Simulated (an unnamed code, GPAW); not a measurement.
# Polarisability and absorbance of two-dimensional TiTe2, part 2 of 2

Aim: how much light one layer of TiTe2 absorbs, and at which energies. The cell is first relaxed with the unnamed code.

GPAW 26.7.0; DFT, revPBE, plane-wave PAW (GPAW data sets), scalar-relativistic, RPA, optical limit.

So far: The starting structure; Relaxation.

## 3. Ground state

The self-consistent density comes first; it also tells whether there is a gap, which decides the occupations and the need for a Drude term.

This step: DFT, revPBE, plane-wave PAW (GPAW data sets), scalar-relativistic, ground state (GPAW 26.7.0).

The cell differs from the one that the last finished run ended in (c 30.631 → 19.415 Å).

Input file gs.py:

```python
from ase import Atoms
from ase.dft.bandgap import bandgap
from gpaw import GPAW, PW, FermiDirac

atoms = Atoms(['Te', 'Te', 'Ti'],
              cell=[[3.80562776, 0.00000000, 0.00000000],
                    [1.90281388, 3.29577032, 0.00000000],
                    [0.00000000, 0.00000000, 19.41534880]],
              scaled_positions=[[1.00000000, 0.00000000, 0.58933983],
                                [0.66666667, 0.66666667, 0.41066017],
                                [0.33333333, 0.33333333, 0.50000000]],
              pbc=[True, True, False])
atoms.calc = GPAW(mode=PW(450), xc='revPBE', kpts={'size': (7, 7, 1), 'gamma': True},
                  occupations=FermiDirac(0.05), maxiter=150, txt='gs.txt')
print('energy (eV)', atoms.get_potential_energy())
print('Fermi level (eV)', atoms.calc.get_fermi_level())
print('valence electrons', atoms.calc.get_number_of_electrons())
print('gap (eV)', bandgap(atoms.calc, output=None)[0])
print('direct gap (eV)', bandgap(atoms.calc, direct=True, output=None)[0])
atoms.calc.write('gs.gpw')
```

Launch:

```
> OMP_NUM_THREADS=1 python gs.py
```

Numbers of over 12 decimals in the logs are rounded to 6 here.

Log:

```text
__  _  _
 | _ |_)|_||  |
 |__||  | ||/\| - 26.7.0

Versions:
  Python: 3.12.14
  ASE:    3.29.0
  Numpy:  2.5.5
  Scipy:  1.18.1
  Libxc:  7.0.0

Input parameters:
  mode=PW(ecut=450.000000),
  kpts=MonkhorstPack(size=(7, 7, 1), gamma=True),
  maxiter=150,
  occupations=Occupations(name='fermi-dirac', width=0.05, fixmagmom=False),
  xc=XC(name='revPBE')

Diagonalizing LCAO Hamiltonian
Converting LCAO to pw mode

            Te

        Ti
              Te

Atoms  # Å, Bohr magnetons
|   | symbol |        x |        y |         z |    initial magnetic moments |
| 0 |     Te | 3.805628 | 0.000000 | 11.442238 | ( 0.0000,  0.0000,  0.0000) |
| 1 |     Te | 3.805628 | 2.197180 |  7.973110 | ( 0.0000,  0.0000,  0.0000) |
| 2 |     Ti | 1.902814 | 1.098590 |  9.707674 | ( 0.0000,  0.0000,  0.0000) |

Unit cell  # Å
| periodic |        x |        y |         z |   lengths |    angles |
|      yes | 3.805628 | 0.000000 |  0.000000 |  3.805628 | 90.000000 |
|      yes | 1.902814 | 3.295770 |  0.000000 |  3.805628 | 90.000000 |
|       no | 0.000000 | 0.000000 | 19.415349 | 19.415349 | 60.000000 |

Number of symmetries: 2
Symmetry operations  # r_c * U_cc + t_c -> r_c
|   | kind |            matrix            |
| 0 |  E   |  1, 0, 0,  0, 1, 0,  0, 0, 1 |
| 1 |  σ   | -1, 0, 0, -1, 1, 0,  0, 0, 1 |

BZ-sampling:
  Number of BZ points: 49
  Number of IBZ points: 16

  Monkhorst-Pack size: [7, 7, 1]
  Monkhorst-Pack shift: [0, 0, 0]

K-points  # in reciprocal-cell coordinates
|     |                                coordinates |     weight |
|   0 | (  0.00000000,   0.00000000,   0.00000000) | 0.02040816 |
|   1 | (  0.00000000,   0.14285714,   0.00000000) | 0.04081633 |
|   2 | (  0.00000000,   0.28571429,   0.00000000) | 0.04081633 |
|   3 | (  0.00000000,   0.42857143,   0.00000000) | 0.04081633 |
|   4 | (  0.14285714,  -0.42857143,   0.00000000) | 0.04081633 |
|   5 | (  0.14285714,   0.14285714,   0.00000000) | 0.08163265 |
|   6 | (  0.14285714,   0.28571429,   0.00000000) | 0.08163265 |
|   7 | (  0.14285714,   0.42857143,   0.00000000) | 0.08163265 |
|   8 | (  0.28571429,  -0.28571429,   0.00000000) | 0.08163265 |
|   9 | (  0.28571429,   0.14285714,   0.00000000) | 0.04081633 |
| ... |                                            |            |
|  15 | (  0.42857143,   0.42857143,   0.00000000) | 0.08163265 |

Plane wave coefficients: 5335
Cutoff: 450.000000 eV

Spin-components: 1 (collinear spins)
Bands:           19
Projectors:      16
Spin-degeneracy: 2
Datatype:        complex128

Parallelization:
  kpt:    1
  domain: 1
  band:   1

Density:
  Valence electrons: 24.0
  Components: 1
  Grid points: [20 20 96]
  Charge: 0.0  # |e|

Potential:
  Grid points: [20 20 96]

species:
  Te:
    name:    Tellurium
    id:
    Z:       52.0
    valence: 6
    core:    46
    charge:  0.0  # [|e|]
    compensation charges:
      type: gauss
      rc: 0.36  # [Å]
      lmax: 2
    cutoffs:
      filter: 2.09  # [Å]
      core: 3.17  # [Å]
    projectors
    | kind |    occ | energy [eV] | rcut [Å] |
    |   5s |  2.000 |     -15.027 |    1.180 |
    |   5p |  4.000 |      -5.913 |    1.196 |
    |    s |        |      12.185 |    1.180 |
    |    p |        |      21.299 |    1.196 |
    |    d |        |       0.000 |    1.238 |

    Using partial waves for Te as LCAO basis

  Ti:
    name:    Titanium
    id:
    Z:       22.0
    valence: 12
    core:    10
    charge:  0.0  # [|e|]
    compensation charges:
      type: gauss
      rc: 0.38  # [Å]
      lmax: 2
    cutoffs:
      filter: 2.23  # [Å]
      core: 1.02  # [Å]
    projectors
    | kind |    occ | energy [eV] | rcut [Å] |
    |   3s |  2.000 |     -62.686 |    1.270 |
    |   4s |  2.000 |      -4.427 |    1.270 |
    |   3p |  6.000 |     -38.877 |    1.058 |
    |   4p |  0.000 |      -1.455 |    1.058 |
    |   3d |  2.000 |      -4.209 |    1.058 |
    |    d |        |      23.002 |    1.058 |

    Using partial waves for Ti as LCAO basis

Reference energy: -392822.062342  # eV

eigensolver:
  PPCG
  Converge bands: occupied
  niter=2

density mixing:
  MSR1-Mixer
  Pratt-step length: 0.05
  Maximum mixing coefficient: 0.75
  Old densities: 10
  SVD Regularization: 0.005
  Good broyden scale: 1.0
  Trust region scale: 1.0
  Backstep threshold: 4.0
  History deletion threshold: 6.0
  Fourier metric: weight=20.0, sigma=0.015

occupation numbers:
  Fermi-Dirac:
    width: 0.0500  # eV

poisson solver:
  ecut: 3600.000000  # eV

xc functional:
  name: revPBE with 2 nearest neighbor stencil

convergence criteria:
- Maximum [total energy] change in last 3 cyles: 0.0005 eV / valence electron
- Maximum integral of absolute [dens]ity change: 0.0001 electrons / valence electron
- Maximum integral of absolute [eigenst]ate change: 4e-08 eV^2 / valence electron
maximum number of iterations: 150

SCF iterations
|iter     |      energy | eigst |  dens |
|iter:   1||  -14.429567 | -0.03 |       |
|iter:   2||  -14.391806 | -2.05 | -1.19 |
|iter:   3||  -14.323994 | -1.76 | -1.23 |
|iter:   4||  -14.346154 | -1.80 | -1.45 |
|iter:   5||  -14.259346 | -2.45 | -1.46 |
|iter:   6||  -14.261270 | -3.23 | -1.99 |
|iter:   7||  -14.261381c| -4.10 | -2.76 |
|iter:   8||  -14.261408c| -4.68 | -3.31 |
|iter:   9||  -14.261408c| -5.25 | -3.75 |
|iter:  10||  -14.261409c| -5.68 | -3.90 |
|iter:  11||  -14.261409c| -6.20 | -4.69c|
|iter:  12||  -14.261409c| -6.57 | -5.13c|
|iter:  13||  -14.261409c| -7.03 | -5.80c|
|iter:  14||  -14.261409c| -7.36 | -6.17c|
|iter:  15||  -14.261409c| -7.62c| -6.55c|

Converged in 15 steps
Energy contributions relative to reference atoms: (reference = -392822.062342)

Energy contributions:
  Kinetic:          22.569899
  Coulomb:         -23.967705
  Zero:              0.301947
  External:          0.000000
  Xc:              -13.157162
  Entropy:          -0.016776
  Spinorbit:         0.000000
  ----------------------------
  Free energy:     -14.269796
  Extrapolated:    -14.261409

dipole moment: (-23.601524, -13.626345, -0.000549)  # |e|*Ang

Fermi level: -1.080
Eigenvalues  # (at kpt = [0.000, 0.000, 0.000])
| band index |      eig [eV] | occ [0-2] |
|          0 |       -58.738 |     2.000 |
|        ... |               |           |
|          2 |       -34.931 |     2.000 |
|          3 |       -34.898 |     2.000 |
|          4 |       -12.860 |     2.000 |
|          5 |       -12.040 |     2.000 |
|          6 |        -5.109 |     2.000 |
|          7 |        -2.552 |     2.000 |
|          8 |        -2.552 |     2.000 |
|          9 |        -2.329 |     2.000 |
|         10 |        -0.634 |     0.000 |
|         11 |        -0.634 |     0.000 |
|         12 |        -0.484 |     0.000 |
|         13 |        -0.025 |     0.000 |
|         14 |        -0.025 |     0.000 |
|         15 |         2.201 |     0.000 |
|         16 |         2.201 |     0.000 |
|         17 |         3.045 |     0.000 |
|         18 |         3.469 |     0.000 |

No gap
No difference between direct/indirect transitions
vacuum-level: 3.782  # V

--- standard output ---
energy (eV) -14.261409
Fermi level (eV) -1.080410
valence electrons 24.0
gap (eV) 0.0
direct gap (eV) 0.0
```

This step gave:

```
energy       : -14.26 eV
Fermi energy : -1.080 eV
electrons    : 24
```

There are states at the Fermi level within the smearing, so the occupations stay smeared and the carriers get a Drude term.

## 4. Bands for the response

At the fixed density, many empty bands are solved on the mesh of the response, since the spectrum sums over them.

This step: DFT, revPBE, plane-wave PAW (GPAW data sets), scalar-relativistic, bands at fixed density (GPAW 26.7.0).

Input file nscf.py:

```python
from ase.dft.bandgap import bandgap
from gpaw import GPAW, FermiDirac

calc = GPAW('gs.gpw').fixed_density(kpts={'size': (20, 20, 1), 'gamma': True}, nbands=57, convergence={'bands': 51},
                                    occupations=FermiDirac(0.05), txt='nscf.txt')
print('gap (eV)', bandgap(calc, output=None)[0])
print('direct gap (eV)', bandgap(calc, direct=True, output=None)[0])
print('top band over the Fermi level (eV)', min(calc.get_eigenvalues(kpt=k)[50] for k in range(len(calc.get_ibz_k_points()))) - calc.get_fermi_level())
calc.write('full.gpw', mode='all')
```

Launch:

```
> OMP_NUM_THREADS=1 python nscf.py
```

Log:

```text
Diagonalizing LCAO Hamiltonian
Converting LCAO to pw mode
convergence criteria:
- Maximum integral of absolute [eigenst]ate change: 4e-08 eV^2 / valence electron
maximum number of iterations: 150

SCF iterations
|iter     |      energy | eigst |  dens |
|iter:   1||             | +3.50 |       |
|iter:   2||             | +2.10 |       |
|iter:   3||             | +1.19 |       |
|iter:   4||             | +0.09 |       |
|iter:   5||             | -0.91 |       |
|iter:   6||             | -1.79 |       |
|iter:   7||             | -2.57 |       |
|iter:   8||             | -3.32 |       |
|iter:   9||             | -4.01 |       |
|iter:  10||             | -4.68 |       |
|iter:  11||             | -5.32 |       |
|iter:  12||             | -5.95 |       |
|iter:  13||             | -6.51 |       |
|iter:  14||             | -7.01 |       |
|iter:  15||             | -7.42c|       |
SCF steps: 15
  __  _  _
 | _ |_)|_||  |
 |__||  | ||/\| - 26.7.0

Versions:
  Python: 3.12.14
  ASE:    3.29.0
  Numpy:  2.5.5
  Scipy:  1.18.1
  Libxc:  7.0.0

Input parameters:
  mode=PW(ecut=450.000000),
  convergence={'bands': 51},
  gpts=array([20, 20, 96]),
  kpts=MonkhorstPack(size=(20, 20, 1), gamma=True),
  maxiter=150,
  nbands=57,
  occupations=Occupations(name='fermi-dirac', width=0.05, fixmagmom=False),
  parallel={},
  xc=XC(name='revPBE')

--- standard output ---
gap (eV) 0.0
direct gap (eV) 0.0
top band over the Fermi level (eV) 16.437842
```

## 5. Dielectric function, RPA

Transitions between filled and empty bands, summed over the zone, give the optical response, so mesh, band count and broadening shape it.

The induced potential is part of this response.

This step: DFT, revPBE, plane-wave PAW (GPAW data sets), scalar-relativistic, RPA, optical limit (GPAW 26.7.0).

Input file df.py:

```python
from gpaw.response.df import DielectricFunction

df = DielectricFunction('full.gpw', frequencies={'type': 'nonlinear', 'domega0': 0.03, 'omega2': 8},
                        ecut=50,
                        eta=0.2,
                        nbands=51,
                        truncation='2D',
                        rate=0.03,
                        txt='df.txt')
for direction in ['x', 'z']:
    df.get_polarizability(xc='RPA', direction=direction, filename=f'df_{direction}.csv')
```

Launch:

```
> OMP_NUM_THREADS=1 python df.py
```

Log:

```text
Using integrator: PointIntegrator
NonLinearFrequencyDescriptor(from 0.000 to 76.487 eV, 515 points)
Nonperiodic BCs:  [False False  True]
Using integrator: PointIntegrator
NonLinearFrequencyDescriptor(from 0.000 to 76.487 eV, 515 points)
Nonperiodic BCs:  [False False  True]
Using integrator: PointIntegrator

Calculating chi0 body with:
    Ground state adapter containing:
    Number of spins: 1
    Number of kpoints: 400
    Number of irreducible kpoints: 111
    Number of completely occupied states: 10
    Number of partially occupied states: 13

    Linear response parametrization:
    q_c: [0.0, 0.0, 0.0]
    Number of frequency points: 515
    Planewave cutoff: 50.0
    Number of bands: 51
    Number of planewaves: 191
    Broadening (eta): 0.2

Integrating chi0 body.

Symmetries of q_c:
    Direct symmetries (Uq -> q): 2
    Indirect symmetries (TUq -> q): 2
In total 4 allowed symmetries.

111 groups of equivalent kpoints. 72.250000% reduction.

Integral kind: spectral function

Calculating chi0 optical extensions with:
    Ground state adapter containing:
    Number of spins: 1
    Number of kpoints: 400
    Number of irreducible kpoints: 111
    Number of completely occupied states: 10
    Number of partially occupied states: 13

    Linear response parametrization:
    Number of frequency points: 515
    Planewave cutoff: 50.0
    Number of bands: 51
    Number of planewaves: 191
    Broadening (eta): 0.2
Integrating chi0 head and wings.

Symmetries of q_c:
    Direct symmetries (Uq -> q): 2
    Indirect symmetries (TUq -> q): 2
In total 4 allowed symmetries.

111 groups of equivalent kpoints. 72.250000% reduction.

Integral kind: spectral function wings

Calculating drude chi0 with:
    Number of frequency points:515
    Plasma frequency decay rate: 0.03 eV

    Ground state adapter containing:
    Number of spins: 1
    Number of kpoints: 400
    Number of irreducible kpoints: 111
    Number of completely occupied states: 10
    Number of partially occupied states: 13

Symmetries of q_c:
    Direct symmetries (Uq -> q): 2
    Indirect symmetries (TUq -> q): 2
In total 4 allowed symmetries.

111 groups of equivalent kpoints. 72.250000% reduction.

Integral kind: intraband
Plasma frequency:
[[1.66+0.j 0.  +0.j 0.  +0.j]
 [0.  +0.j 1.66-0.j 0.  +0.j]
 [0.  +0.j 0.  +0.j 0.  -0.j]]
```

Numbers from this step:

* strongest absorbance peak: 7.805 eV
* peak absorbance: 12.09 %

Some rows of df_x.csv (energy; Re and Im without local fields; Re and Im with them):

```text
0.000000, 4757.480607, 0.000000, 4756.630460, 0.000000
0.460735, -0.338234, 16.944179, -0.885096, 16.345381
0.943989, -3.741519, 13.430603, -3.628103, 13.573513
1.451455, -0.754509, 5.393326, -1.230741, 5.396887
1.984998, 1.640467, 5.104289, 1.141820, 4.887989
2.546682, 2.277367, 4.951184, 1.873853, 4.579471
3.138794, 0.658155, 6.808919, 0.562959, 6.254999
3.763875, -0.484857, 5.427565, -0.298690, 5.057338
4.424758, -1.664346, 3.570571, -1.674658, 3.527973
5.124608, -0.784264, 2.008634, -0.942338, 1.929944
5.866977, 0.243769, 1.541425, -0.051410, 1.416662
6.655862, 0.302018, 2.647527, 0.067400, 2.378823
7.495775, -0.042160, 3.193529, -0.210274, 2.639221
8.391833, -1.473195, 2.788092, -1.184008, 2.289177
9.349861, -1.523914, 1.829694, -1.205137, 1.519072
10.376517, -1.345658, 1.296918, -1.009607, 1.116746
11.479449, -1.147957, 0.953939, -0.860062, 0.825193
12.667487, -1.093738, 0.615510, -0.839946, 0.608249
13.950874, -0.951967, 0.363876, -0.679118, 0.513169
```

The absorbance of the free sheet, E ∥ x by photon energy; read off at these points:

| photon energy (eV) | absorbance of the free sheet, E ∥ x (%) |
| --- | --- |
| 0.50 | 5.18 |
| 0.72 | 8.63 |
| 1.00 | 7.38 |
| 1.50 | 4.66 |
| 2.00 | 5.85 |
| 2.50 | 6.72 |
| 3.00 | 10.5 |
| 3.14 | 11.1 |
| 3.50 | 9.83 |
| 3.89 | 11.0 |
| 4.00 | 10.9 |
| 4.50 | 8.65 |
| 5.00 | 6.01 |
| 5.50 | 5.72 |
| 6.00 | 5.64 |
| 6.50 | 8.90 |
| 7.00 | 9.53 |
| 7.50 | 11.2 |
| 7.79 | 12.1 |
| 8.00 | 11.3 |
| 8.50 | 10.5 |
| 9.00 | 8.21 |
| 9.50 | 7.85 |
| 10.00 | 6.54 |
| 10.50 | 6.89 |
| 11.00 | 5.45 |
| 11.50 | 5.70 |
| 12.00 | 5.42 |
| 12.50 | 5.00 |
| 13.00 | 4.62 |
| 13.50 | 4.37 |
| 14.00 | 4.35 |
| 14.50 | 4.40 |

The Im polarisability per area has structure finer than the step of the table below, so its rows give means over 0.5 eV, whole bins alone (the curve runs from 0.305 to 15.0 eV). Peaks (eV: height): E ∥ x 0.68: 21.2.

Im polarisability per area against photon energy; means over each step:

| photon energy (eV) | E ∥ x (Å) | E ∥ z (Å) |
| --- | --- | --- |
| 1.0 | 12.8 | 0.00183 |
| 1.5 | 5.48 | 0.00378 |
| 2.0 | 4.83 | 0.00783 |
| 2.5 | 4.61 | 0.00822 |
| 3.0 | 5.88 | 0.00872 |
| 3.5 | 5.12 | 0.0110 |
| 4.0 | 4.71 | 0.0126 |
| 4.5 | 3.28 | 0.0175 |
| 5.0 | 2.08 | 0.0350 |
| 5.5 | 1.72 | 0.0666 |
| 6.0 | 1.65 | 0.0741 |
| 6.5 | 2.32 | 0.0810 |
| 7.0 | 2.39 | 0.0844 |
| 7.5 | 2.63 | 0.0821 |
| 8.0 | 2.55 | 0.0956 |
| 8.5 | 2.14 | 0.123 |
| 9.0 | 1.61 | 0.142 |
| 9.5 | 1.42 | 0.174 |
| 10.0 | 1.13 | 0.180 |
| 10.5 | 1.08 | 0.184 |
| 11.0 | 0.843 | 0.196 |
| 11.5 | 0.820 | 0.206 |
| 12.0 | 0.754 | 0.220 |
| 12.5 | 0.656 | 0.248 |
| 13.0 | 0.581 | 0.275 |
| 13.5 | 0.534 | 0.321 |
| 14.0 | 0.513 | 0.353 |
| 14.5 | 0.497 | 0.415 |

Table of Re polarisability per area by photon energy:

| photon energy (eV) | E ∥ x (Å) | E ∥ z (Å) |
| --- | --- | --- |
| 0.5 | 1.42 | 0.446 |
| 1.0 | -3.69 | 0.448 |
| 1.5 | -0.796 | 0.451 |
| 2.0 | 1.15 | 0.455 |
| 2.5 | 1.80 | 0.456 |
| 3.0 | 1.60 | 0.464 |
| 3.5 | -0.178 | 0.471 |
| 4.0 | -1.11 | 0.483 |
| 4.5 | -1.72 | 0.499 |
| 5.0 | -1.15 | 0.524 |
| 5.5 | -0.591 | 0.515 |
| 6.0 | 0.276 | 0.515 |
| 6.5 | 0.186 | 0.514 |
| 7.0 | -0.0523 | 0.520 |
| 7.5 | -0.215 | 0.532 |
| 8.0 | -0.973 | 0.553 |
| 8.5 | -1.29 | 0.581 |
| 9.0 | -1.25 | 0.568 |
| 9.5 | -1.23 | 0.590 |
| 10.0 | -1.13 | 0.561 |
| 10.5 | -1.05 | 0.580 |
| 11.0 | -1.01 | 0.586 |
| 11.5 | -0.861 | 0.610 |
| 12.0 | -0.887 | 0.630 |
| 12.5 | -0.863 | 0.667 |
| 13.0 | -0.766 | 0.695 |
| 13.5 | -0.731 | 0.712 |
| 14.0 | -0.676 | 0.742 |
| 14.5 | -0.682 | 0.802 |

## 6. Outcome

- strongest absorbance peak: 7.80 eV
- peak absorbance: 12.1 %

In words: At this level (revPBE, RPA) the TiTe2 sheet is metallic or nearly so and absorbs 6.1 % of green light at normal incidence. In the base run the highest peak of the absorbance, the carriers’ rise at the lowest energies apart, is 12.1 % of normally incident light, at 7.80 eV (E ∥ x, up to 15 eV). The carriers' damping of 0.03 eV is typed, not computed; it shapes the response at the lowest energies. Spin-orbit coupling is left out although heavy atoms are present. The sum runs over mesh points, so small or evenly spaced maxima can still be ripples of the mesh. GPAW gives the polarisability directly, with the Coulomb interaction cut off across the sheet. In this version of GPAW the matrix elements of the optical limit are incomplete, which can lower ε − 1 by up to a tenth where first-row anions or d states rule, and shift it by more in d metals. GPAW's carrier term has the form −ωp²/(ω + i·rate)², which damps like twice the rate and fails at low energy, so the curves leave the lowest energies out.

[Machine, clock and banner lines and Python warnings are left out of the logs.]

[Logs are printed without paths, hosts, clocks, repeated set-up lines and the standing remarks that a program may print on its own settings, such as how far it seeks lower states.]

[Hosts, paths, dates, database ids (printed as entryN), source tags and the programs' standing remarks are cut or masked in the printed files.]
